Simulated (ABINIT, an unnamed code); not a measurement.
**Converging GW for CdCl2 (P-4m2) in ABINIT**

What does each rung of G0W0 on CdCl2 (P-4m2) cost, and what does it buy?

Method: LDA and many-body steps on it, plane waves, in ABINIT 10.8.3.

### Step 1. The starting structure

The structure is tetragonal, space group P-4m2 (No. 115). Conventional cell: a = 4.077 Å, b = 4.077 Å, c = 5.347 Å, α = 90.00°, β = 90.00°, γ = 90.00°. Cd has 4 Cl at 2.49 Å nearest. Cl has 2 Cd at 2.49 Å nearest. Farther neighbours and most contacts between anions are not listed.

The cell and positions are those that the Materials Project relaxed with its own functionals (PBE, PBE+U or r2SCAN), kept fixed.

### Step 2. Empty states on the mesh, 2×2×2 mesh, 177 bands

This step: ABINIT 10.8.3; DFT, LDA, plane waves, norm-conserving pseudopotentials.

The sums over transitions need many empty states on a uniform mesh; this step solves for them.

Contents of run.abi:

```
acell 3*1.0 Angstrom
rprim 
  4.077075690000 0.000000000000 0.000000000000
  0.000000000000 4.077075690000 0.000000000000
  0.000000000000 0.000000000000 5.346555530000
ntypat 2
znucl 48 17
natom 3
typat 1 2 2
xred 
  0.500000000000 0.500000000000 0.500000000000
  0.000000000000 0.500000000000 0.231148640000
  0.500000000000 0.000000000000 0.768851360000
pp_dirpath "pseudos"
pseudos "Cd.upf, Cl.upf"
ecut 47
ngkpt 2 2 2
nshiftk 1
shiftk 0 0 0
kptopt 1
chksymbreak 0
iscf -2
irdden 1
istwfk *1
nband 177
nbdbuf 16
tolwfr 1e-09
nstep 60
prtvol 0
indata_prefix "in"
outdata_prefix "out"
tmpdata_prefix "tmp"
```

The run is started by

```bash
> OMP_NUM_THREADS=1 mpirun -n 4 abinit run.abi > log
```

Numbers of over 12 decimals in the logs are rounded to 6 here.

The program printed:

```text
.Version 10.8.3 of ABINIT. v10.8.2 released Aug 2026.

 Symmetries : space group P-4 m 2 (#115); Bravais tP (primitive tetrag.)
[... echo of the input left out ...]
== DATASET  1 ==================================================================
-   mpi_nproc: 4, omp_nthreads: 1 (-1 if OMP is not activated)

--- !DatasetInfo
iteration_state: {dtset: 1, }
dimensions: {natom: 3, nkpt: 6, mband: 177, nsppol: 1, nspinor: 1, nspden: 1, mpw: 9248, }
cutoff_energies: {ecut:  47.0, pawecutdg:  -1.0, }
[...]
2.83637    2.84021    2.84021    2.86190    2.91063    2.93832    2.93832    2.95758
   2.95758    3.00363    3.01250    3.02454    3.03115    3.03128    3.03221    3.08254
   3.11310
 prteigrs : prtvol=0 or 1, do not print more k-points.

== END DATASET(S) ==============================================================
================================================================================

 -outvars: echo values of variables after computation  --------
            nband         177
             nkpt           6
          spgroup         115
 [... the other variables as echoed above ...]

 Calculation completed.
```

Run time: 3.1 min. Hardware: 4 MPI ranks of Intel Xeon Platinum 8488C (Sapphire Rapids), shared host; peak memory 0.53 GiB.

This step gave:

* gap: 2.710 eV
* k of the valence top: 0, 0, 0
* k of the conduction bottom: 0, 0, 0
* least direct gap: 2.710 eV
* k points computed: 6
* lowest point of the top converged band, above the valence top: 74.8027 eV

On this mesh the gap is 2.710 eV.

The density comes from a self-consistent run that is not shown.

### Step 3. Screening, 2×2×2 mesh, 35 bands, screening to 62.6 eV

The RPA dielectric matrix is built and inverted for each q.

This step: RPA screening on LDA, plane waves, norm-conserving pseudopotentials.

Edit run.abi of step 2 so:

```diff
@@ -21,10 +21,11 @@
 chksymbreak 0
-iscf -2
-irdden 1
 istwfk *1
-nband 177
-nbdbuf 16
-tolwfr 1e-09
-nstep 60
-prtvol 0
+occopt 1
+irdwfk 1
+optdriver 3
+nband 35
+ecuteps 2.3
+inclvkb 2
+awtr 1
+symchi 1
 indata_prefix "in"
```

The program printed:

```text
.Version 10.8.3 of ABINIT. v10.8.2 released Aug 2026.

 Symmetries : space group P-4 m 2 (#115); Bravais tP (primitive tetrag.)
[... echo of the input left out ...]
== DATASET  1 ==================================================================
-   mpi_nproc: 4, omp_nthreads: 1 (-1 if OMP is not activated)

--- !DatasetInfo
iteration_state: {dtset: 1, }
dimensions: {natom: 3, nkpt: 6, mband: 35, nsppol: 1, nspinor: 1, nspden: 1, mpw: 9248, }
cutoff_energies: {ecut:  47.0, pawecutdg:  -1.0, }
electrons: {nelect:   3.40000000E+01, charge:   0.00000000E+00, occopt:   1.00000000E+00, tsmear:   1.00000000E-02, }

 SCREENING: Calculation of the susceptibility and dielectric matrices

 Based on a program developped by R.W. Godby, V. Olevano, G. Onida, and L. Reining.
 Incorporated in ABINIT by V. Olevano, G.-M. Rignanese, and M. Torrent.
.Using double precision arithmetic ; gwpc =  8

[... cell and pseudopotentials left out ...]
--------------------------------------------------------------------------------

 ==== K-mesh for the wavefunctions ====
 Number of points in the irreducible wedge :     6
[... list of points left out ...]
 Together with  8 symmetry operations and time-reversal symmetry
 yields     8 points in the full Brillouin Zone.

 ==== Q-mesh for the screening function ====
 Number of points in the irreducible wedge :     6
[... list of points left out ...]
 Together with  8 symmetry operations and time-reversal symmetry
 yields     8 points in the full Brillouin Zone.

 setmesh: FFT mesh size selected  =    30x   30x   40
          total number of points  =        36000

 vcoul_init : cutoff-mode = AUXILIARY_FUNCTION
 q-points for optical limit:   1
     1)      0.000010    0.000020    0.000030

- screening: taking advantage of time-reversal symmetry
- Maximum band index for partially occupied states nbvw = 17
- Remaining bands to be divided among processors   nbcw = 18
- Number of bands treated by each node ~4

 Number of electrons calculated from density =   34.0000; Expected =   34.0000
 average of density, n =  0.056691
 r_s =    1.6149
 omega_plasma =   22.9674 [eV]

 calculating chi0 at frequencies [eV] :
  1    0.000000E+00    0.000000E+00
  2    0.000000E+00    2.296735E+01

--------------------------------------------------------------------------------
  q-point number  1        q = ( 0.000000, 0.000000, 0.000000) [r.l.u.]
--------------------------------------------------------------------------------
[... chi0 elements left out ...]
 For q-point:  0.000010 0.000020 0.000030
  dielectric constant =   3.9257
  dielectric constant without local fields =   4.5639

  Average fulfillment of the sum rule on Im[epsilon] for q-point    1 :     21.85  [%]
[... wings left out ...]
  q-point number  2        q = ( 0.500000, 0.000000, 0.000000) [r.l.u.]
--------------------------------------------------------------------------------
[... chi0 elements left out ...]
  Average fulfillment of the sum rule on Im[epsilon] for q-point    2 :     29.51  [%]

 [... 4 further q-points ...]
```

It took 7.1 s on 4 MPI ranks; peak memory 0.79 GiB.

Numbers from this step:

| Property | Result |
| --- | --- |
| ε∞ with local fields, on this mesh, along the program's q direction | 3.926 |
| the same without local fields | 4.564 |
| plasma frequency | 22.97 eV |
| plane waves in the screening matrix | 99 |

Local fields lower ε∞ by 14 %. On a Γ-centred mesh this coarse the value itself is usually too large, while a short band sum pulls it down.

### Step 4. 35 bands, 62.6 eV

The self-energy is evaluated for the states that the input lists, and the levels follow from it, in one-shot runs by the linearised quasiparticle equation.

This step: G0W0 on LDA, plane waves, norm-conserving pseudopotentials.

Edit run.abi of step 3 so:

```diff
@@ -24,8 +24,15 @@
 irdwfk 1
-optdriver 3
+optdriver 4
 nband 35
+gwcalctyp 0
+ecutsigx 47
+symsigma 1
+nkptgw 1
+kptgw 
+  0.0000000000 0.0000000000 0.0000000000
+bdgw 
+  16 19
 ecuteps 2.3
-inclvkb 2
-awtr 1
-symchi 1
+irdscr 1
+ppmodel 1
 indata_prefix "in"
```

The program printed:

```text
.Version 10.8.3 of ABINIT. v10.8.2 released Aug 2026.

 Symmetries : space group P-4 m 2 (#115); Bravais tP (primitive tetrag.)
[... echo of the input left out ...]
== DATASET  1 ==================================================================
-   mpi_nproc: 4, omp_nthreads: 1 (-1 if OMP is not activated)

--- !DatasetInfo
iteration_state: {dtset: 1, }
dimensions: {natom: 3, nkpt: 6, mband: 35, nsppol: 1, nspinor: 1, nspden: 1, mpw: 9248, }
cutoff_energies: {ecut:  47.0, pawecutdg:  -1.0, }
electrons: {nelect:   3.40000000E+01, charge:   0.00000000E+00, occopt:   1.00000000E+00, tsmear:   1.00000000E-02, }

 SIGMA: Calculation of the GW corrections

 Based on a program developped by R.W. Godby, V. Olevano, G. Onida, and L. Reining.
 Incorporated in ABINIT by V. Olevano, G.-M. Rignanese, and M. Torrent.
.Using double precision arithmetic ; gwpc =  8

[... cell and pseudopotentials left out ...]
--------------------------------------------------------------------------------

 ==== K-mesh for the wavefunctions ====
 Number of points in the irreducible wedge :     6
[... list of points left out ...]
 Together with  8 symmetry operations and time-reversal symmetry
 yields     8 points in the full Brillouin Zone.

 ==== Q-mesh for screening function ====
 Number of points in the irreducible wedge :     6
[... list of points left out ...]
 Together with  8 symmetry operations and time-reversal symmetry
 yields     8 points in the full Brillouin Zone.

 vcoul_init : cutoff-mode = AUXILIARY_FUNCTION
 q-points for optical limit:   1
     1)      0.000010    0.000020    0.000030
 setmesh: FFT mesh size selected  =    48x   48x   64
          total number of points  =       147456

 Number of electrons calculated from density =   34.0000; Expected =   34.0000
 average of density, n =  0.056691
 r_s =    1.6149
 omega_plasma =   22.9674 [eV]

 === KS Band Gaps ===
  >>>> For spin  1
   Minimum direct gap =   2.7104 [eV], located at k-point      :   0.0000  0.0000  0.0000
   Fundamental gap    =   2.7104 [eV], Top of valence bands at :   0.0000  0.0000  0.0000
                                       Bottom of conduction at :   0.0000  0.0000  0.0000
 SIGMA fundamental parameters:
 PLASMON POLE MODEL  1
 number of plane-waves for SigmaX                 9227
 number of plane-waves for SigmaC and W             99
 number of plane-waves for wavefunctions          9227
 number of bands                                    35
 number of independent spin polarizations            1
 number of spinorial components                      1
 number of k-points in IBZ                           6
 number of q-points in IBZ                           6
 number of symmetry operations                       8
 number of k-points in BZ                            8
 number of q-points in BZ                            8
 number of frequencies for dSigma/dE                 9
 frequency step for dSigma/dE [eV]                0.25
 number of omega for Sigma on real axis              0
 max omega for Sigma on real axis  [eV]           0.00
 zcut for avoiding poles [eV]                     0.10

 EPSILON^-1 parameters (SCR file):
 dimension of the eps^-1 matrix on file             99
 dimension of the eps^-1 matrix used                99
 number of plane-waves for wavefunctions          9227
 number of bands                                    35
 number of q-points in IBZ                           6
 number of frequencies                               2
 number of real frequencies                          1
 number of imag frequencies                          1

 matrix elements of self-energy operator (all in [eV])

 Perturbative Calculation

--- !SelfEnergy_ee
iteration_state: {dtset: 1, }
kpoint     : [   0.000,    0.000,    0.000, ]
spin       : 1
KS_gap     :    2.710
QP_gap     :    5.320
Delta_QP_KS:    2.609
data: !SigmaeeData |
     Band     E0 <VxcDFT>   SigX SigC(E0)      Z dSigC/dE  Sig(E)    E-E0       E
       16   0.014 -15.402 -19.711   3.476   0.793  -0.260 -16.063  -0.661  -0.647
       17   0.014 -15.402 -19.711   3.476   0.793  -0.260 -16.063  -0.661  -0.647
       18   2.724 -11.106  -6.430  -2.347   0.837  -0.195  -9.158   1.948   4.672
       19   5.755  -9.237  -4.508  -2.601   0.845  -0.184  -7.439   1.797   7.552

== END DATASET(S) ==============================================================
================================================================================

 -outvars: echo values of variables after computation  --------
           etotal      0.0000000000E+00
            nband          35
             nkpt           6
          spgroup         115
 [... the other variables as echoed above ...]

 Calculation completed.
```

The job ended after 2.9 s (4 MPI ranks; peak memory 0.2 GiB; 11 s of CPU time).

Numbers from this step:

| Property | Result |
| --- | --- |
| G0W0 gap on the points computed | 5.319 eV |
| starting gap on the mesh | 2.710 eV |
| k of the valence top | 0, 0, 0 |
| k of the conduction bottom | 0, 0, 0 |
| Z at the valence top | 0.793 |
| Z at the conduction bottom | 0.837 |
| least direct G0W0 gap on the computed points | 5.319 eV |

The gap on the mesh goes from 2.71 eV to 5.32 eV, a correction of +2.61 eV.

### Step 5. Screening, 2×2×2 mesh, 75 bands, screening to 114.3 eV

This step: RPA screening on LDA, plane waves, norm-conserving pseudopotentials.

Edit run.abi of step 4 so:

```diff
@@ -24,15 +24,8 @@
 irdwfk 1
-optdriver 4
-nband 35
-gwcalctyp 0
-ecutsigx 47
-symsigma 1
-nkptgw 1
-kptgw 
-  0.0000000000 0.0000000000 0.0000000000
-bdgw 
-  16 19
-ecuteps 2.3
-irdscr 1
-ppmodel 1
+optdriver 3
+nband 75
+ecuteps 4.2
+inclvkb 2
+awtr 1
+symchi 1
 indata_prefix "in"
```

The program printed:

```text
.Version 10.8.3 of ABINIT. v10.8.2 released Aug 2026.

 Symmetries : space group P-4 m 2 (#115); Bravais tP (primitive tetrag.)
[... echo of the input left out ...]
== DATASET  1 ==================================================================
-   mpi_nproc: 4, omp_nthreads: 1 (-1 if OMP is not activated)

--- !DatasetInfo
iteration_state: {dtset: 1, }
dimensions: {natom: 3, nkpt: 6, mband: 75, nsppol: 1, nspinor: 1, nspden: 1, mpw: 9248, }
cutoff_energies: {ecut:  47.0, pawecutdg:  -1.0, }
electrons: {nelect:   3.40000000E+01, charge:   0.00000000E+00, occopt:   1.00000000E+00, tsmear:   1.00000000E-02, }

 SCREENING: Calculation of the susceptibility and dielectric matrices

 Based on a program developped by R.W. Godby, V. Olevano, G. Onida, and L. Reining.
 Incorporated in ABINIT by V. Olevano, G.-M. Rignanese, and M. Torrent.
.Using double precision arithmetic ; gwpc =  8

[... cell and pseudopotentials left out ...]
--------------------------------------------------------------------------------

 ==== K-mesh for the wavefunctions ====
 Number of points in the irreducible wedge :     6
[... list of points left out ...]
 Together with  8 symmetry operations and time-reversal symmetry
 yields     8 points in the full Brillouin Zone.

 ==== Q-mesh for the screening function ====
 Number of points in the irreducible wedge :     6
[... list of points left out ...]
 Together with  8 symmetry operations and time-reversal symmetry
 yields     8 points in the full Brillouin Zone.

 setmesh: FFT mesh size selected  =    32x   32x   45
          total number of points  =        46080

 vcoul_init : cutoff-mode = AUXILIARY_FUNCTION
 q-points for optical limit:   1
     1)      0.000010    0.000020    0.000030

- screening: taking advantage of time-reversal symmetry
- Maximum band index for partially occupied states nbvw = 17
- Remaining bands to be divided among processors   nbcw = 58
- Number of bands treated by each node ~14

 Number of electrons calculated from density =   34.0000; Expected =   34.0000
 average of density, n =  0.056691
 r_s =    1.6149
 omega_plasma =   22.9674 [eV]

 calculating chi0 at frequencies [eV] :
  1    0.000000E+00    0.000000E+00
  2    0.000000E+00    2.296735E+01

--------------------------------------------------------------------------------
  q-point number  1        q = ( 0.000000, 0.000000, 0.000000) [r.l.u.]
--------------------------------------------------------------------------------
[... chi0 elements left out ...]
 For q-point:  0.000010 0.000020 0.000030
  dielectric constant =   3.9758
  dielectric constant without local fields =   4.6525

  Average fulfillment of the sum rule on Im[epsilon] for q-point    1 :     42.98  [%]
[... wings left out ...]
  q-point number  2        q = ( 0.500000, 0.000000, 0.000000) [r.l.u.]
--------------------------------------------------------------------------------
[... chi0 elements left out ...]
  Average fulfillment of the sum rule on Im[epsilon] for q-point    2 :     49.23  [%]

 [... 4 further q-points ...]
```

It took 19 s on 4 MPI ranks; peak memory 1.1 GiB.

This step gave:

| Item | Value |
| --- | --- |
| ε∞ with local fields, on this mesh, along the program's q direction | 3.976 |
| the same without local fields | 4.652 |
| plasma frequency | 22.97 eV |
| plane waves in the screening matrix | 245 |

[end of part 1 of 2]

[Paths, hosts, dates, memory and timing lines, banners, echoed tables and standing remarks are left out of the program output.]

[Logs are printed without paths, hosts, clocks, repeated set-up lines and the standing remarks that a program may print on its own settings, such as how far it seeks lower states.]

[Runs of the session that timed out or met a known fault of the program may be left out.]

[Hosts, paths, dates, database ids (printed as entryN), source tags and the programs' standing remarks are cut or masked in the printed files.]

[G0W0 gaps are taken among the corrected bands and points alone; a level outside them can change the order at an edge.]

[Where the unnamed code stands beside ABINIT at settings called matched, ABINIT's density can come from a denser mesh and the files from another edition; pairs whose starting gaps differed by over 0.03 eV were left out, so agreement reads better than it is.]
